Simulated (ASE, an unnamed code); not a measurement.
# Molecular dynamics of BH7C4N2O2F2 (P2_1/c) (144 atoms), part 3 of 3

Wanted: a short trajectory of BH7C4N2O2F2 (P2_1/c) (144 atoms) with its pair distributions.

unnamed code; Kohn-Sham DFT, PBE+D3(BJ), PAW (set soft_2), plane waves.

The cell: 8 B, 56 H, 32 C, 16 N, 16 O and 16 F. Sampling is at Γ alone, for a cell whose shortest periodic width is 8 Å.

So far. Step 3 (Dynamics started at 300 K): Over the second half of 156 fs the temperature averages 166 K with swings of 10 K r.m.s. The conserved energy stays within 0.14 meV/atom, peak to peak. From first frame to last H has the largest mean square displacement, 0.70 Å² at the end; the farthest move is 2.07 Å. The mean temperature of 166 K lies well off the 300 K of the input: without a thermostat, part of the starting kinetic energy flows into potential energy (about half from a start near a minimum).

## (5) Single point at the last frame

The last frame is solved once more, with the analyses that the dynamics left out.

Input file input.yaml:

```yaml
crystal:
  lattice:
    - [13.4532, 0.0, 0.0]
    - [0.0, 13.5479, 0.0]
    - [-4.6659, 0.0, 7.55385]
  atoms:
    - { symbol: B, position: [0.08765, 0.86191, 0.21935] }
    - { symbol: B, position: [0.40738, 0.33969, 0.27308] }
    - { symbol: B, position: [0.43238, 0.13925, 0.79351] }
    - { symbol: B, position: [0.09128, 0.651, 0.70122] }
    - { symbol: H, position: [0.02979, 0.93643, 0.63618] }
    - { symbol: H, position: [0.4471, 0.44294, 0.84694] }
    - { symbol: H, position: [0.5746, 0.14982, 0.52304] }
    - { symbol: H, position: [0.03155, 0.55178, 0.12848] }
    - { symbol: H, position: [0.3761, 0.95059, 0.53264] }
    - { symbol: H, position: [0.05325, 0.48096, 0.88092] }
    - { symbol: H, position: [0.05725, 0.02502, 0.45859] }
    - { symbol: H, position: [0.35996, 0.56373, 0.99963] }
    - { symbol: H, position: [0.43002, 0.83662, 0.5172] }
    - { symbol: H, position: [0.1243, 0.37676, 0.01244] }
    - { symbol: H, position: [0.05226, 0.15334, 0.51265] }
    - { symbol: H, position: [0.47762, 0.64249, 0.054] }
    - { symbol: H, position: [0.34907, 0.72964, 0.70688] }
    - { symbol: H, position: [0.20289, 0.26225, 0.92552] }
    - { symbol: H, position: [0.19092, 0.1307, 0.26384] }
    - { symbol: H, position: [0.31578, 0.72277, 0.27948] }
    - { symbol: H, position: [0.27648, 0.82889, 0.56258] }
    - { symbol: H, position: [0.24685, 0.36323, 0.84676] }
    - { symbol: H, position: [0.15395, 0.25092, 0.3037] }
    - { symbol: H, position: [0.29181, 0.71945, 0.05924] }
    - { symbol: H, position: [0.29916, 0.82825, 0.77986] }
    - { symbol: H, position: [0.15931, 0.26495, 0.69466] }
    - { symbol: H, position: [0.21183, 0.16307, 0.4772] }
    - { symbol: H, position: [0.25211, 0.61293, 0.14046] }
    - { symbol: H, position: [0.16761, 0.94031, 0.8802] }
    - { symbol: H, position: [0.34009, 0.47794, 0.59189] }
    - { symbol: H, position: [0.35502, 0.04198, 0.12373] }
    - { symbol: H, position: [0.17633, 0.56175, 0.37474] }
    [... 106 atom lines left out ...]
    - { symbol: F, position: [0.96283, 0.12906, 0.70771] }
    - { symbol: F, position: [0.52184, 0.65409, 0.8077] }
    - { symbol: F, position: [0.65347, 0.74394, 0.27237] }
    - { symbol: F, position: [0.8564, 0.26922, 0.22071] }
    - { symbol: F, position: [0.84972, 0.23511, 0.75625] }
    - { symbol: F, position: [0.64672, 0.75211, 0.77089] }
kpoints:
  mp_grid: { grid: [1, 1, 1] }
hamiltonian:
  xc: pbe
  dispersion: d3bj
scf:
  occupations: { method: fixed }
output:
  forces: true
  stress: true
  populations: intrinsic
  dos:
    method: { smearing: { sigma: 0.08 } }
    de: 0.1
    projected: { site_lists: { B: [B], C: [C], F: [F], H: [H], "N": ["N"] } }
  eigenvalues: true
  write_density: true
  write_potential: true
  volumetric_format: npy
  elf: true
```

Command:

```
dft run input.yaml --threads 4 --pin off --max-ram 8192MiB --backend cpu --events-out ev --progress --plain --runs-dir out
```

Numbers of over 12 decimals in the logs are rounded to 6 here.

What it wrote:

```text
[...]
Crystal: 144 atoms, lattice volume = 1376.784 Å³
Basis set: ecut = 420 eV, 26881 PW (Γ), exchange–correlation on 180×192×120 points (8 copies of the dense FFT grid, shifted against one another)
Bands: 392, of which v1, the nominal top of the filled ones, is band 248 counted from 1 (247 counted from 0)
Symmetry: 1 space group operations
[...]
k-points: 1
[...]
SCF iter   1: F=—  HF=-38343.330513 eV  |F-HF|=—  |Δ(HF+E_count)|=         —  Δρ=7.18e-3  dr2=7.65e-1  ethr=1.77e-3  ⟨swp⟩=5.0  Hψ=1337  notcnv=0  defer=140
[...]
SCF iter  10: F=-38343.151714 eV  HF=-38343.151713 eV  |F-HF|=4.69e-8  |Δ(HF+E_count)|=   1.67e-7  Δρ=2.54e-6  dr2=7.53e-8  ethr=2.02e-11  ⟨swp⟩=19.0  Hψ=3867  notcnv=0
SCF 1 converged in 10 iterations: F = -38343.151714 eV  dr2 = 7.53e-8
[...]
SCF converged after 10 iterations
Free energy (F): -38343.151714 eV
[...]
Internal energy: -38343.151714 eV  (E = F + TS)
E sigma→0 (E₀):  -38343.151714 eV
Fermi energy:    0.661562 eV
[...]
--- Forces (eV/Å), atoms counted from 1 ---
  atom   1  B      0.60545348     0.15689043    -0.54970336
  atom   2  B     -0.87751630    -0.46643340     0.20465250
  atom   3  B      0.45432666     1.63112546     0.70005470
  atom   4  B     -1.18651427    -0.19540844     0.15431573
  atom   5  H      1.38429128     0.81797741     0.75133247
  atom   6  H      0.06681703    -0.25969585    -0.08767000
  atom   7  H      0.01184419     0.44739302    -0.15150879
  atom   8  H     -0.32837374     0.44615893    -0.29479010
  atom   9  H     -0.42480734     0.62696073    -0.48062171
  atom  10  H     -0.41616099     0.34896038     0.20095901
  atom  11  H      0.22046509     0.25312761     0.08513517
  atom  12  H     -0.12082964    -0.22957541    -0.26578452
  atom  13  H      0.38458311    -0.68135347    -0.78278743
  atom  14  H     -0.37815589     0.04637827     0.12828638
[...]
atom 143  F      0.22644168    -0.77535693     0.34312722
  atom 144  F     -0.17253325    -0.37723798    -0.46289797
  max |Σ_I F_I| component: 4.35e-5 eV/Å
--- Stress (GPa, compression-positive) ---
        1.422328      -0.013795      -0.194816
       -0.013795       0.982027       0.095572
       -0.194816       0.095571       0.427778
  P = ⅓ Tr σ = 0.9440 GPa (9.440 kbar)
--- Band table (eV) ---
[...]
--- intrinsic populations: 144 sites ---
  site symbol       q [e]
     0      B      2.2818
     1      B      2.2802
     2      B      2.2804
[...]
143      F      7.4135
  spilling = 0.000000 (of n_electrons = 496.000000)
```

Elapsed: 23 s, on 4 threads of Arm Neoverse V2, shared host; peak memory 1.9 GiB; 88 s of CPU time.

Read from the output:

```yaml
free_energy: -38343.1517 eV
free_energy_per_atom: -266.2719 eV/atom
scf_cycles: 10
pressure: 0.944 GPa
r_m_s_force_component: 0.68 eV/Å
longest_force: 3.945 eV/Å
fermi_energy: 0.6616 eV
spacing_of_highest_filled_and_lowest_empty_level: 2.632 eV
```

Neighbours are counted within 1.34 Å (H-C), 1.85 Å (C-C), 1.79 Å (C-N), 1.73 Å (C-O), 1.72 Å (F-B), 1.55 Å (N-O), 1.83 Å (O-B), the cutoffs taken from the dynamics.

Length of the force by element and coordination:

| element | coordination | atoms | mean length of the force (eV/Å) | spread | least | most |
| --- | --- | --- | --- | --- | --- | --- |
| B | all | 8 | 1.08 | 0.349 | 0.561 | 1.83 |
| C | all | 32 | 1.46 | 0.698 | 0.494 | 3.95 |
| C | 3 | 16 | 1.50 | 0.812 | 0.494 | 3.95 |
| C | 4 | 16 | 1.41 | 0.556 | 0.744 | 2.34 |
| F | all | 16 | 0.664 | 0.311 | 0.226 | 1.25 |
| H | all | 56 | 0.654 | 0.326 | 0.144 | 1.77 |
| N | all | 16 | 1.49 | 0.610 | 0.809 | 3.00 |
| N | 2 | 8 | 1.41 | 0.604 | 0.879 | 2.92 |
| N | 3 | 8 | 1.56 | 0.606 | 0.809 | 3.00 |
| O | all | 16 | 1.07 | 0.703 | 0.238 | 3.08 |

Intrinsic-atomic-orbital charges by element and coordination:

| element | coordination | atoms | mean charge (e) | spread | least | most |
| --- | --- | --- | --- | --- | --- | --- |
| B | all | 8 | 0.719 | 0.0043 | 0.711 | 0.726 |
| C | all | 32 | -0.152 | 0.316 | -0.436 | 0.364 |
| C | 3 | 16 | 0.111 | 0.246 | -0.149 | 0.364 |
| C | 4 | 16 | -0.415 | 0.0108 | -0.436 | -0.395 |
| F | all | 16 | -0.406 | 0.0151 | -0.432 | -0.383 |
| H | all | 56 | 0.205 | 0.0096 | 0.186 | 0.228 |
| N | all | 16 | -0.0253 | 0.0112 | -0.0453 | -0.0063 |
| N | 2 | 8 | -0.0296 | 0.006 | -0.0404 | -0.0192 |
| N | 3 | 8 | -0.0211 | 0.0134 | -0.0453 | -0.0063 |
| O | all | 16 | -0.341 | 0.0189 | -0.371 | -0.306 |

Density of states as counts of states in windows of 1 eV (from the Fermi level), total and the larger projections:

| from (eV) | to (eV) | total | C p | F p | N p | H s | C s |
| --- | --- | --- | --- | --- | --- | --- | --- |
| -14 | -13 | 0.0 | 0.0 | 0.0 | 0.0 | 0.0 | 0.0 |
| -13 | -12 | 30.4 | 3.0 | 0.0 | 7.3 | 5.1 | 11.4 |
| -12 | -11 | 1.6 | 0.1 | 0.0 | 0.3 | 0.3 | 0.6 |
| -11 | -10 | 16.0 | 3.1 | 0.3 | 1.4 | 1.5 | 3.0 |
| -10 | -9 | 16.0 | 2.7 | 1.2 | 0.6 | 1.6 | 1.7 |
| -9 | -8 | 15.9 | 4.8 | 0.6 | 2.4 | 0.6 | 0.5 |
| -8 | -7 | 18.7 | 7.0 | 0.9 | 2.8 | 3.1 | 0.9 |
| -7 | -6 | 45.7 | 10.5 | 13.6 | 5.5 | 4.0 | 1.2 |
| -6 | -5 | 32.9 | 10.1 | 7.0 | 7.0 | 3.7 | 0.6 |
| -5 | -4 | 56.5 | 18.3 | 9.8 | 5.9 | 8.6 | 0.4 |
| -4 | -3 | 73.0 | 17.4 | 27.0 | 4.7 | 9.0 | 0.3 |
| -3 | -2 | 45.2 | 5.8 | 25.1 | 2.7 | 2.3 | 0.2 |
| -2 | -1 | 16.6 | 4.1 | 1.6 | 2.5 | 0.7 | 0.0 |
| -1 | 0 | 30.3 | 4.3 | 1.1 | 11.5 | 1.6 | 0.2 |
| 0 | 1 | 1.1 | 0.1 | 0.0 | 0.4 | 0.0 | 0.0 |
| 1 | 2 | 0.0 | 0.0 | 0.0 | 0.0 | 0.0 | 0.0 |
| 2 | 3 | 14.4 | 4.6 | 0.1 | 6.7 | 0.4 | 0.0 |
| 3 | 4 | 1.6 | 0.5 | 0.0 | 0.7 | 0.0 | 0.0 |
| 4 | 5 | 0.0 | 0.0 | 0.0 | 0.0 | 0.0 | 0.0 |

The curve was stored every 0.100 eV, coarse against its broadening of 0.08 eV, so these counts are rough.

With fixed occupations the program's Fermi level is the highest filled level; weight inside the gap is the broadening of levels at its edges.

Between -24 and -14 eV lie 96 more states.

Not all projections were asked for or kept, so they needn't add up to the total.

The levels nearest the highest filled one (over half full), pooled over k-points and spins:

| level less the highest filled one (eV) | occupation |
| --- | --- |
| -0.303 | 2 |
| -0.275 | 2 |
| -0.238 | 2 |
| -0.121 | 2 |
| -0.116 | 2 |
| 0 | 2 |
| 2.63 | 0 |
| 2.69 | 0 |
| 2.76 | 0 |
| 2.81 | 0 |
| 2.86 | 0 |
| 2.91 | 0 |

ELF in the ac plane at fractional y = 0.370, with atoms of H and C and N and O and B and F within 0.2 Å of it. It is the smooth field of the valence electrons, not physical close to the nuclei.

Values in units of 1e-1, 13 rows by 16 columns, each cell a mean:
```
7.8 8.5 4.4 1.9 6.0 1.5 0.1 2.5 9.1 7.0 1.1 6.2 7.5 0.4 0.5 6.3
7.0 5.8 2.7 7.5 9.9 3.1 1.0 4.6 6.5 4.5 4.5 9.7 8.0 0.3 4.2 9.9
6.9 6.4 6.0 9.1 8.0 0.5 1.2 3.4 6.7 6.6 6.5 7.9 2.4 0.1 4.0 6.9
5.9 5.2 3.1 4.6 1.5 0.0 0.2 3.5 5.2 5.1 2.9 1.7 0.1 0.1 0.4 1.4
7.2 2.6 0.3 0.2 0.0 0.3 1.6 5.4 6.4 1.1 0.4 0.1 0.1 2.0 2.2 3.8
5.4 4.3 0.7 0.0 0.6 3.2 6.7 3.9 5.8 4.0 0.3 0.0 0.9 4.8 6.3 5.2
6.4 7.4 1.0 0.1 2.5 5.5 5.5 6.5 7.6 5.8 0.3 0.0 1.7 5.7 5.1 6.2
6.8 2.9 0.1 0.2 3.2 2.5 1.7 7.3 6.4 1.4 0.0 0.2 3.1 3.4 1.4 7.1
1.8 0.3 0.0 0.4 1.4 1.8 3.1 4.2 1.3 0.2 0.0 0.7 2.1 1.6 2.6 5.5
6.0 1.3 0.0 0.3 2.8 7.0 4.3 5.4 5.7 0.9 0.0 0.3 1.9 4.5 1.9 5.4
6.5 0.5 0.2 0.6 6.2 5.6 4.7 7.9 5.4 0.3 0.1 0.4 2.9 2.7 4.9 7.0
2.1 2.8 6.8 1.0 3.3 1.2 6.2 6.8 1.7 5.7 2.4 0.2 0.7 0.9 6.6 7.5
2.0 8.1 9.3 1.0 0.2 0.4 3.1 1.3 6.5 9.7 2.9 0.3 0.6 0.6 4.1 1.9
```
Columns run along a (13.5 Å), rows up along c (8.9 Å). Atoms in or near the plane, at fractional coordinates: H at (0.12, 0.01), H at (0.25, 0.85), C at (0.47, 0.58), N at (0.07, 0.75), O at (0.01, 0.46), B at (0.91, 0.26), H at (0.97, 0.88), H at (0.56, 0.99), H at (0.72, 0.87), N at (0.55, 0.75), F at (0.96, 0.17).

Electrostatic potential energy in the ac plane at fractional y = 0.370, with atoms of H and C and N and O and B and F within 0.2 Å of it. With pseudopotentials it is smooth inside the atoms' cores, unlike the true potential.

Values in eV, 13 rows by 16 columns, each cell a mean:
```
 -6 -14   1   5   4   6   7   6 -11  -6   4   2   3   7   7   1
-27 -14   1  -5 -13   6   6   3 -15  -5  -2 -23   1   7   5 -24
-14 -35  -4  -7   0   6   6   2 -24 -29  -7   0   6   7   5   0
-28 -29   2   5   6   7   6   0 -40 -16   2   6   7   6   6   3
-27  -1   6   7   7   6   4 -18 -22   3   6   7   7   6   4  -7
-31   2   7   7   7   5  -4 -44 -20   5   7   7   6   4  -1 -34
-40   1   7   7   6   3  -4 -27 -30   6   7   7   6   3  -1 -23
-21   6   7   7   6   3   1 -18  -7   7   7   7   6   4   1 -22
  3   7   7   7   5   2 -12  -9   5   7   7   7   5   3 -14 -17
  1   7   7   7   5  -7 -32 -11   4   7   7   7   5  -4 -42 -25
 -3   7   7   7   4  -5 -10 -29   4   7   7   7   6  -4 -23 -40
  7   6   3   6   6   5   0  -4   6   5   6   7   6   4  -6 -14
  6  -5 -16   6   7   7   7   7  -1  -9   5   6   6   6   7   7
```
Columns run along a (13.5 Å; values clipped at the 3rd and 97th percentile), rows up along c (8.9 Å). Atoms in or near the plane, at fractional coordinates: H at (0.12, 0.01), H at (0.25, 0.85), C at (0.47, 0.58), N at (0.07, 0.75), O at (0.01, 0.46), B at (0.91, 0.26), H at (0.97, 0.88), H at (0.56, 0.99), H at (0.72, 0.87), N at (0.55, 0.75), F at (0.96, 0.17).

Mean intrinsic-atomic-orbital charges: B +0.72, C -0.15, F -0.41, H +0.20, N -0.03, O -0.34 e.

A closer look about B76, one of the 8 B atoms: 8 atoms, nearest first, numbered in the order of the input, with positions taken from that point.

| atom | x | y | z | distance (Å) | bonds | intrinsic-atomic-orbital charge (e) | Fx | Fy | Fz (eV/Å) |
| --- | --- | --- | --- | --- | --- | --- | --- | --- | --- |
| B76 | 0.00 | 0.00 | 0.00 | 0.00 | 4 | 0.71 | -0.24 | 0.49 | -0.15 |
| F140 | -1.19 | -0.14 | 0.67 | 1.37 | 1 | -0.40 | -0.38 | -0.07 | 0.37 |
| F144 | 0.66 | 1.19 | 0.39 | 1.41 | 1 | -0.41 | -0.17 | -0.38 | -0.46 |
| O136 | 0.82 | -1.16 | 0.31 | 1.45 | 2 | -0.32 | 0.27 | -0.20 | 0.33 |
| O60 | -0.35 | 0.02 | -1.48 | 1.52 | 2 | -0.36 | 0.55 | -0.06 | 0.25 |
| C108 | 0.49 | -0.53 | -2.31 | 2.42 | 3 | 0.35 | -0.08 | -0.01 | -1.79 |
| N128 | 1.77 | -1.57 | -0.56 | 2.43 | 2 | -0.03 | 0.42 | -0.66 | -0.54 |
| C120 | 1.62 | -1.32 | -1.84 | 2.78 | 3 | -0.14 | 1.26 | 0.20 | 0.92 |

The column of bonds counts only the pairs H-C within 1.34 Å, C-C within 1.85 Å, C-N within 1.79 Å, C-O within 1.73 Å, F-B within 1.72 Å, N-O within 1.55 Å, O-B within 1.83 Å; other neighbours, such as metal atoms beside each other in a compound, aren't counted, and periodic images can show an atom twice.

## (6) Outcome

```
mean temperature, second half                                : 166.4 K
temperature swing, second half                               : 10.36 K
slope of the conserved energy against time, by least squares : -0.0057 meV/atom/ps
free energy per atom                                         : -266.2719 eV/atom
density                                                      : 1.582 g/cm³
pressure                                                     : 0.944 GPa
r.m.s. force component                                       : 0.68 eV/Å
gap (highest filled to lowest empty level)             : 2.632 eV
wall time of the 3 DFT runs                                  : 37 min
```

What this shows: Over the second half of 156 fs the temperature averages 166 K with swings of 10 K r.m.s. The conserved energy stays within 0.14 meV/atom, peak to peak. The mean temperature of 166 K lies well off the 300 K of the input: without a thermostat, part of the starting kinetic energy flows into potential energy (about half from a start near a minimum). The run spans 0.16 ps, too short for its means to be equilibrium values. With the cutoffs above, all B atoms have 4, 50 % of C atoms have 3 and as many 4, all F atoms have 1 and all H atoms have 1 bonded neighbour. Between filled and empty levels lie 2.63 eV at Γ alone; the mesh holds the band edges only if they fold onto it, so the gap at this level can be narrower or closed, while semilocal functionals tend to narrow gaps against experiment.

**Limits.** The pressure of a single frame lacks the kinetic term, about 0.24 GPa here.

[Logs are printed without paths, hosts, clocks, repeated set-up lines and the standing remarks that a program may print on its own settings, such as how far it seeks lower states.]

[Hosts, paths, dates, database ids (printed as entryN), source tags and the programs' standing remarks are cut or masked in the printed files.]
